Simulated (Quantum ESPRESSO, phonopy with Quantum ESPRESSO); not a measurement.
# CaF2 (Fm-3m): phonons against volume, part 7 of 8

Aim: how the vibrations of CaF2 shift with volume, and the expansion that follows.

Experimental results on record:
- heat capacity C_P per formula unit 68.7 J/mol/K near room temperature (given in “High-Throughput Prediction of Finite-Temperature Properties using the Quasi-Harmonic Approximation”, 2016, arXiv:1603.06924)

Quantum ESPRESSO 7.5; DFT PBE+D3(BJ), scalar-relativistic, plane waves, GBRV ultrasoft pseudopotentials.

So far. Step 15 (Ground state at this cell, V/V0 0.985): The run ends at a pressure of 1.28 GPa. Step 17 (Zone-centre response): The Born charges sum to zero within 0.0015 e; the rest is removed before use. Acoustic frequencies in this log differ from zero by the error of the sum rule, which ph.x does not impose.

### Step 18. A displaced supercell

One atom (for the harmonic constants) or a pair of atoms (for the cubic ones) is moved by a few hundredths of an ångström; the forces on all atoms give a column of force constants. The threshold is tight because the forces are small.

System of this step: CaF2. Symmetry: Imm2, No. 44, orthorhombic system. The conventional cell has a = 7.693 Å, b = 10.880 Å, c = 7.693 Å, α = 90.00°, β = 90.00°, γ = 90.00°. Nearest to Ca lie 8 F at 2.34 to 2.37 Å. Nearest to Ca lie 8 F at 2.36 Å. Ca has 8 F at 2.36 Å nearest. Nearest to F lie 4 Ca at 2.34 to 2.36 Å. Farther neighbours and most contacts between anions are not listed.

Input file disp-00001.in:

```
&control
   calculation = 'scf'
   prefix = 'x'
   outdir = './tmp'
   pseudo_dir = './pseudo'
   tprnfor = .true.
   disk_io = 'none'
/
&system
   ibrav = 0
   nat = 24
   ntyp = 2
   ecutwfc = 45.0
   ecutrho = 270.0
   occupations = 'fixed'
   nbnd = 98
   vdw_corr = 'grimme-d3'
   dftd3_version = 4
   dftd3_threebody = .false.
/
&electrons
   conv_thr = 1.0d-11
   mixing_beta = 0.7
   electron_maxstep = 100
/
ATOMIC_SPECIES
 Ca     40.0780  Ca.upf
 F      18.9984  F.upf
CELL_PARAMETERS angstrom
     0.000000000    5.440029171    5.440029171
     5.440029171    0.000000000    5.440029171
     5.440029171    5.440029171    0.000000000
ATOMIC_POSITIONS crystal
 Ca     0.002599643   0.000000000   0.000000000
 Ca     0.500000000   0.000000000   0.000000000
 Ca     0.000000000   0.500000000   0.000000000
 Ca     0.500000000   0.500000000   0.000000000
 Ca     0.000000000   0.000000000   0.500000000
 Ca     0.500000000   0.000000000   0.500000000
 Ca     0.000000000   0.500000000   0.500000000
 Ca     0.500000000   0.500000000   0.500000000
 F      0.125000000   0.125000000   0.125000000
 F      0.625000000   0.125000000   0.125000000
 F      0.125000000   0.625000000   0.125000000
 F      0.625000000   0.625000000   0.125000000
 F      0.125000000   0.125000000   0.625000000
 F      0.625000000   0.125000000   0.625000000
 F      0.125000000   0.625000000   0.625000000
 F      0.625000000   0.625000000   0.625000000
 F      0.375000000   0.375000000   0.375000000
 F      0.875000000   0.375000000   0.375000000
 F      0.375000000   0.875000000   0.375000000
 F      0.875000000   0.875000000   0.375000000
 F      0.375000000   0.375000000   0.875000000
 F      0.875000000   0.375000000   0.875000000
 F      0.375000000   0.875000000   0.875000000
 F      0.875000000   0.875000000   0.875000000
K_POINTS automatic
 3 3 3 0 0 0
```

On the command line:

```
OMP_NUM_THREADS=1 mpirun -n 4 pw.x -nk 4 -in disp-00001.in > disp-00001.out
```

The log of the run:

```text
[banner, memory and clock lines left out]
Program PWSCF v.7.5

     Message from routine setup:
     using ibrav=0 with symmetry is DISCOURAGED, use correct ibrav instead

     G-vector sticks info

     bravais-lattice index     =            0
     lattice parameter (alat)  =      14.5383  a.u.
     unit-cell volume          =    2172.8527 (a.u.)^3
     number of atoms/cell      =           24
     number of atomic types    =            2
     number of electrons       =       192.00
[...]
atom    1 type  1   force =     0.00000000   -0.00437266   -0.00437266
     atom    2 type  1   force =     0.00000000    0.00157530    0.00157530
     atom    3 type  1   force =     0.00085422   -0.00055930    0.00072082
[...]
atom   23 type  2   force =    -0.00020901    0.00053550    0.00053550
     atom   24 type  2   force =     0.00012975    0.00045332    0.00045332

     Total force =     0.007269     Total SCF correction =     0.000001
     Message from routine punch:
     Nothing written, as per user request (disk_io='none')
[key lines of the parts left out:]
!    total energy              =   -1381.94889540 Ry
convergence has been achieved in  14 iterations
```

Elapsed: 86 s, on 4 MPI ranks of Arm Neoverse V2, shared host; 5.7 min of CPU time.

### Step 19. Phonons, V/V0 0.985

This step: DFT PBE+D3(BJ), scalar-relativistic, plane waves, GBRV ultrasoft pseudopotentials (phonopy with Quantum ESPRESSO 4.10.0 / 7.5).

It took 2 min on 8 threads.

Phonopy, LO-TO term from ph.x's tensors. Phonon branches along the path, in cm⁻¹:

```csv
point,branch 1,branch 2,branch 3,branch 4,branch 5,branch 6,branch 7,branch 8,branch 9
Γ,0,0,0,254,254,325,325,325,468
halfway,108,108,205,229,229,252,334,334,443
X,134,179,179,187,187,320,337,337,395
halfway,139,185,185,189,203,311,334,336,390
U,150,179,203,213,236,287,325,334,378
jump to K,150,179,203,213,237,287,325,334,378
halfway,120,126,195,230,278,284,299,335,416
Γ,0,0,0,254,254,325,325,325,468
halfway,101,101,166,258,258,310,310,316,429
L,141,141,258,278,278,282,282,336,345
halfway,162,184,200,231,274,286,290,351,357
W,155,168,200,250,250,280,280,362,366
halfway,143,175,194,208,212,303,321,344,385
X,134,179,179,187,187,320,337,337,395
```

The phonon branches as a text plot (rows in cm⁻¹):

```
    458 |*****                     ********
    439 |     ****               **        **
    419 |         *             *
    400 |          *****      **             **                **
    380 |               ***                    *            ***
    361 |                  ***                  *    ********
    341 |     *******************                *****       ****
    322 |*****       **  ***     ****************            ****
    302 |  **      **  ***  **  ***         ****    **      ***
    283 |    *    *       *   ***               *************
    263 |*                 ***** *********************  **
    244 | ********        ****   *****          * ****  *****
    224 |     ****       * ******              *     ***    *
    205 |     **  ***  ****     *            **       *  ******
    185 |         *  ******                           ***    ****
    166 |    *     **      ***              *       **********
    146 |         ***  ****   ** **             ******    ******
    127 |       **   **         *          * ***                *
    107 |  ** **                 ****       *
     88 |    *                   **      ***
     68 |                          **
     49 | ***                        *  ***
     29 | *                          *  *
     10 |*                            **
         Γ           X  U|K            Γ         L        W     X
```

No mode is imaginary beyond numerical noise along the path. The highest zone-centre mode (no LO–TO term) moved by +2.4 % for a volume change of -1.5 %.

The time given is that of the 2 pw.x runs on displaced cells behind this step.

### Step 20. Self-consistent run, V/V0 1.03

A tight ground state at this cell gives the energy of this member; its pressure is the stress at this cutoff, which can carry an offset from the finite basis.

This step: DFT PBE+D3(BJ), scalar-relativistic, plane waves, GBRV ultrasoft pseudopotentials (Quantum ESPRESSO 7.5).

System of this step: CaF2. The structure is cubic, space group Fm-3m (No. 225). Conventional cell: a = 5.522 Å, b = 5.522 Å, c = 5.522 Å, α = 90.00°, β = 90.00°, γ = 90.00°. Ca has 8 F at 2.39 Å nearest. F has 4 Ca at 2.39 Å nearest. Farther neighbours and most contacts between anions are not listed.

Input file scf.in:

```
&control
   calculation = 'scf'
   prefix = 'x'
   outdir = './tmp'
   pseudo_dir = './pseudo'
   tprnfor = .true.
   tstress = .true.
/
&system
   ibrav = 0
   nat = 3
   ntyp = 2
   ecutwfc = 45.0
   ecutrho = 270.0
   occupations = 'fixed'
   nbnd = 14
   vdw_corr = 'grimme-d3'
   dftd3_version = 4
   dftd3_threebody = .false.
/
&electrons
   conv_thr = 1.0d-12
   mixing_beta = 0.7
   electron_maxstep = 100
/
ATOMIC_SPECIES
 Ca     40.0780  Ca.upf
 F      18.9984  F.upf
CELL_PARAMETERS angstrom
     0.000000000    2.760820881    2.760820881
     2.760820881    0.000000000    2.760820881
     2.760820881    2.760820881    0.000000000
ATOMIC_POSITIONS crystal
 Ca     0.000000000   0.000000000   0.000000000
 F      0.250000000   0.250000000   0.250000000
 F      0.750000000   0.750000000   0.750000000
K_POINTS automatic
 8 8 8 0 0 0
```

On the command line:

```
OMP_NUM_THREADS=1 mpirun -n 8 pw.x -nk 8 -in scf.in > scf.out
```

The log of the run:

```text
[banner, memory and clock lines left out]
Program PWSCF v.7.5

     Message from routine setup:
     using ibrav=0 with symmetry is DISCOURAGED, use correct ibrav instead

     G-vector sticks info

     bravais-lattice index     =            0
     lattice parameter (alat)  =       7.3782  a.u.
     unit-cell volume          =     284.0150 (a.u.)^3
     number of atoms/cell      =            3
     number of atomic types    =            2
     number of electrons       =        24.00
[...]
atom    3 type  2   force =     0.00000000    0.00000000   -0.00000000

     Total force =     0.000000     Total SCF correction =     0.000000

     Computing stress (Cartesian axis) and pressure

          total   stress  (Ry/bohr**3)                   (kbar)     P=      -22.69
[...]
-0.00000000  -0.00015427  -0.00000000           -0.00      -22.69       -0.00
  -0.00000000  -0.00000000  -0.00015427           -0.00       -0.00      -22.69

     XML data file, charge density, pseudopotentials, collected wavefunctions
[key lines of the parts left out:]
!    total energy              =    -172.74317466 Ry
convergence has been achieved in  13 iterations
```

The job ended after 2.7 s (8 MPI ranks).

The run ends at a pressure of -2.27 GPa.

### Step 21. Ph1.030 field d3hess

Input file d3hess.in:

```
&input
   prefix = 'x'
   outdir = './tmp'
   step = 0.001
/
```

On the command line:

```
d3hess.x -in d3hess.in > d3hess.out
```

The log of the run:

```text
[banner, memory and clock lines left out]
Program d3hess v.7.5

     ./tmp/x.save/

     IMPORTANT: XC functional enforced from input :
     Exchange-correlation= PBE
                           (   1   4   3   4   0   0   0)
     Any further DFT definition will be discarded
     Please, verify this is what you really want

     G-vector sticks info

     Check: negative core charge=   -0.000001

     Differentiation step:           0.001000000000
     DFT-D3 version:    4
     DFT-D3 threebody: F
     Using a general (and memory consuming) algorithm for any q

[...]
|H(unit cell)| =   1.1607670076315179E-007
     Displacement step:    3   3  -1

 |G(force)| =   6.5038693966050724E-003  supercell gradient
 |G(force)| =   5.6266597592405318E-008  supercell gradient for atoms in the unit cell
 |G(force)| =   5.6266597592405318E-008  unit cell gradient
     Displacement step:    3   3   1

 |G(force)| =   6.5038860371038291E-003  supercell gradient
 |G(force)| =   6.3365235163902309E-008  supercell gradient for atoms in the unit cell
 |G(force)| =   6.3365235163902309E-008  unit cell gradient
 |H(unit cell)| =   1.1607670076360633E-007

     Writing Hessian on file: ./tmp/x.hess

Note: The following floating-point exceptions are signalling: IEEE_UNDERFLOW_FLAG
```

Run time: 2.2 s. Hardware: 1 thread.

### Step 22. Zone-centre response

In a polar crystal the Born charges and ε∞ give the long-range dipole term that a finite supercell misses. They are those of this k-mesh and were not tested on a denser one; where the gap is small they converge slowly, and the LO modes with them.

Input file ph.in:

```
phonons
&inputph
   prefix = 'x'
   outdir = './tmp'
   fildyn = 'x.dyn'
   tr2_ph = 1.0d-18
   epsil = .true.
/
0.000000000 0.000000000 0.000000000
```

scf.in is that of step 20.

On the command line:

```
OMP_NUM_THREADS=1 mpirun -n 8 ph.x -nk 8 -in ph.in > ph.out
```

The log of the run:

```text
[banner, memory and clock lines left out]
Program PHONON v.7.5

     ./tmp/x.save/

     IMPORTANT: XC functional enforced from input :
     Exchange-correlation= PBE
                           (   1   4   3   4   0   0   0)
     Any further DFT definition will be discarded
     Please, verify this is what you really want

     G-vector sticks info

     Check: negative core charge=   -0.000001
     Reading collected, re-writing distributed wavefunctions in ./tmp/

     Number and degeneracy of irreps per q-point
       N         xq(1)         xq(2)         xq(3)   N irreps
[...]
freq (    1) =       0.287610 [THz] =       9.593644 [cm-1]
     freq (    2) =       0.287610 [THz] =       9.593644 [cm-1]
     freq (    3) =       0.287610 [THz] =       9.593644 [cm-1]
[...]
freq (    8) =       9.083779 [THz] =     303.002252 [cm-1]
     freq (    9) =       9.083779 [THz] =     303.002252 [cm-1]
 **************************************************************************

     Mode symmetry, O_h (m-3m)  point group:

     freq (   1-   3) =          9.6  [cm-1]   --> T_1u G_15  G_4- I
     freq (   4-   6) =        224.3  [cm-1]   --> T_1u G_15  G_4- I
     freq (   7-   9) =        303.0  [cm-1]   --> T_2g G_25' G_5+ R
```

Wall time 39 s (8 MPI ranks); 5.2 min of CPU time.

The Born charges sum to zero within 0.0015 e; the rest is removed before use. Acoustic frequencies in this log differ from zero by the error of the sum rule, which ph.x does not impose.

### Step 23. Forces on a displaced cell

One atom (for the harmonic constants) or a pair of atoms (for the cubic ones) is moved by a few hundredths of an ångström; the forces on all atoms give a column of force constants. The threshold is tight because the forces are small.

System of this step: CaF2. It takes space group Imm2 (No. 44, orthorhombic). The conventional cell has a = 7.809 Å, b = 11.043 Å, c = 7.809 Å, α = 90.00°, β = 90.00°, γ = 90.00°. Nearest to Ca lie 8 F at 2.37 to 2.41 Å. Ca has 8 F at 2.39 Å nearest. Nearest to Ca lie 8 F at 2.39 Å. Nearest to F lie 4 Ca at 2.37 to 2.39 Å. Farther neighbours and most contacts between anions are not listed.

Changes to disp-00001.in since step 18:

```diff
@@ -29,7 +29,7 @@
 CELL_PARAMETERS angstrom
-     0.000000000    5.440029171    5.440029171
-     5.440029171    0.000000000    5.440029171
-     5.440029171    5.440029171    0.000000000
+     0.000000000    5.521641761    5.521641761
+     5.521641761    0.000000000    5.521641761
+     5.521641761    5.521641761    0.000000000
 ATOMIC_POSITIONS crystal
- Ca     0.002599643   0.000000000   0.000000000
+ Ca     0.002561219   0.000000000   0.000000000
  Ca     0.500000000   0.000000000   0.000000000
```

On the command line:

```
OMP_NUM_THREADS=1 mpirun -n 4 pw.x -nk 4 -in disp-00001.in > disp-00001.out
```

The log of the run:

```text
[banner, memory and clock lines left out]
Program PWSCF v.7.5

     Message from routine setup:
     using ibrav=0 with symmetry is DISCOURAGED, use correct ibrav instead

     G-vector sticks info

     bravais-lattice index     =            0
     lattice parameter (alat)  =      14.7565  a.u.
     unit-cell volume          =    2272.1201 (a.u.)^3
     number of atoms/cell      =           24
     number of atomic types    =            2
     number of electrons       =       192.00
[...]
atom    1 type  1   force =    -0.00000000   -0.00372312   -0.00372312
     atom    2 type  1   force =     0.00000000    0.00150274    0.00150274
     atom    3 type  1   force =     0.00081368   -0.00053897    0.00068889
[...]
atom   23 type  2   force =    -0.00003323    0.00037349    0.00037349
     atom   24 type  2   force =    -0.00003195    0.00030269    0.00030269

     Total force =     0.006341     Total SCF correction =     0.000000
     Message from routine punch:
     Nothing written, as per user request (disk_io='none')
[key lines of the parts left out:]
!    total energy              =   -1381.94530015 Ry
convergence has been achieved in  15 iterations
```

Run time: 94 s. Hardware: 4 MPI ranks.

### Step 24. Lattice dynamics at this volume, V/V0 1.03

This step: DFT PBE+D3(BJ), scalar-relativistic, plane waves, GBRV ultrasoft pseudopotentials (phonopy with Quantum ESPRESSO 4.10.0 / 7.5).

The job ended after 2.1 min (8 threads).

No mode is imaginary beyond numerical noise along the path. The highest zone-centre mode (no LO–TO term) moved by -4.5 % for a volume change of +3.0 %.

The time given is that of the 2 pw.x runs on displaced cells behind this step.

### Step 25. Ground state at this cell, V/V0 0.97

A tight ground state at this cell gives the energy of this member; its pressure is the stress at this cutoff, which can carry an offset from the finite basis.

This step: DFT PBE+D3(BJ), scalar-relativistic, plane waves, GBRV ultrasoft pseudopotentials (Quantum ESPRESSO 7.5).

System of this step: CaF2. It takes space group Fm-3m (No. 225, cubic). The conventional cell has a = 5.412 Å, b = 5.412 Å, c = 5.412 Å, α = 90.00°, β = 90.00°, γ = 90.00°. Nearest to Ca lie 8 F at 2.34 Å. Nearest to F lie 4 Ca at 2.34 Å. Farther neighbours and most contacts between anions are not listed.

Changes to scf.in since step 22:

```diff
@@ -29,5 +29,5 @@
 CELL_PARAMETERS angstrom
-     0.000000000    2.760820881    2.760820881
-     2.760820881    0.000000000    2.760820881
-     2.760820881    2.760820881    0.000000000
+     0.000000000    2.706136719    2.706136719
+     2.706136719    0.000000000    2.706136719
+     2.706136719    2.706136719    0.000000000
 ATOMIC_POSITIONS crystal
```

On the command line:

```
OMP_NUM_THREADS=1 mpirun -n 8 pw.x -nk 8 -in scf.in > scf.out
```

The log of the run:

```text
[banner, memory and clock lines left out]
Program PWSCF v.7.5

     Message from routine setup:
     using ibrav=0 with symmetry is DISCOURAGED, use correct ibrav instead

     G-vector sticks info

     bravais-lattice index     =            0
     lattice parameter (alat)  =       7.2321  a.u.
     unit-cell volume          =     267.4704 (a.u.)^3
     number of atoms/cell      =            3
     number of atomic types    =            2
     number of electrons       =        24.00
[...]
atom    3 type  2   force =    -0.00000000   -0.00000000    0.00000000

     Total force =     0.000000     Total SCF correction =     0.000000

     Computing stress (Cartesian axis) and pressure

          total   stress  (Ry/bohr**3)                   (kbar)     P=       26.76
[...]
0.00000000   0.00018194   0.00000000            0.00       26.76        0.00
   0.00000000   0.00000000   0.00018194            0.00        0.00       26.76

     XML data file, charge density, pseudopotentials, collected wavefunctions
[key lines of the parts left out:]
!    total energy              =    -172.74306357 Ry
convergence has been achieved in  13 iterations
```

It took 2.6 s on 8 MPI ranks.

The run ends at a pressure of 2.68 GPa.

### Step 26. Ph0.970 field d3hess

d3hess.in is that of step 21.

On the command line:

```
d3hess.x -in d3hess.in > d3hess.out
```

The log of the run:

```text
[banner, memory and clock lines left out]
Program d3hess v.7.5

     ./tmp/x.save/

     IMPORTANT: XC functional enforced from input :
     Exchange-correlation= PBE
                           (   1   4   3   4   0   0   0)
     Any further DFT definition will be discarded
     Please, verify this is what you really want

     G-vector sticks info

     Check: negative core charge=   -0.000001

     Differentiation step:           0.001000000000
     DFT-D3 version:    4
     DFT-D3 threebody: F
     Using a general (and memory consuming) algorithm for any q

[...]
|H(unit cell)| =   1.2224110955464762E-007
     Displacement step:    3   3  -1

 |G(force)| =   7.0483877953683707E-003  supercell gradient
 |G(force)| =   5.9350209918527930E-008  supercell gradient for atoms in the unit cell
 |G(force)| =   5.9350209918527930E-008  unit cell gradient
     Displacement step:    3   3   1

 |G(force)| =   7.0483364527318074E-003  supercell gradient
 |G(force)| =   6.6442578361641762E-008  supercell gradient for atoms in the unit cell
 |G(force)| =   6.6442578361641762E-008  unit cell gradient
 |H(unit cell)| =   1.2224110955405274E-007

     Writing Hessian on file: ./tmp/x.hess

Note: The following floating-point exceptions are signalling: IEEE_UNDERFLOW_FLAG
```

The job ended after 2.3 s (1 thread).

### Step 27. Zone-centre response

In a polar crystal the Born charges and ε∞ give the long-range dipole term that a finite supercell misses. They are those of this k-mesh and were not tested on a denser one; where the gap is small they converge slowly, and the LO modes with them.

ph.in is that of step 22.

scf.in is that of step 25.

On the command line:

```
OMP_NUM_THREADS=1 mpirun -n 8 ph.x -nk 8 -in ph.in > ph.out
```

The log of the run:

```text
[banner, memory and clock lines left out]
Program PHONON v.7.5

     ./tmp/x.save/

     IMPORTANT: XC functional enforced from input :
     Exchange-correlation= PBE
                           (   1   4   3   4   0   0   0)
     Any further DFT definition will be discarded
     Please, verify this is what you really want

     G-vector sticks info

     Check: negative core charge=   -0.000001
     Reading collected, re-writing distributed wavefunctions in ./tmp/

     Number and degeneracy of irreps per q-point
       N         xq(1)         xq(2)         xq(3)   N irreps
[...]
freq (    1) =       0.264965 [THz] =       8.838295 [cm-1]
     freq (    2) =       0.264965 [THz] =       8.838295 [cm-1]
     freq (    3) =       0.264965 [THz] =       8.838295 [cm-1]
[...]
freq (    8) =       9.968699 [THz] =     332.520019 [cm-1]
     freq (    9) =       9.968699 [THz] =     332.520019 [cm-1]
 **************************************************************************

     Mode symmetry, O_h (m-3m)  point group:

     freq (   1-   3) =          8.8  [cm-1]   --> T_1u G_15  G_4- I
     freq (   4-   6) =        264.1  [cm-1]   --> T_1u G_15  G_4- I
     freq (   7-   9) =        332.5  [cm-1]   --> T_2g G_25' G_5+ R
```

It took 38 s on 8 MPI ranks; 5.1 min of CPU time.

ε∞:

```
2.29 0.00 0.00
0.00 2.29 0.00
0.00 0.00 2.29
```

The Born charges sum to zero within 0.0015 e; the rest is removed before use. Acoustic frequencies in this log differ from zero by the error of the sum rule, which ph.x does not impose.

(Part 7 of 8 ends here.)

[Logs are printed without paths, hosts, clocks, repeated set-up lines and the standing remarks that a program may print on its own settings, such as how far it seeks lower states.]

[Hosts, paths, dates, database ids (printed as entryN), source tags and the programs' standing remarks are cut or masked in the printed files.]

[A step with changed settings may run another functional than the one named; its input shows which.]

[Of the runs on displaced cells, only some may be shown.]
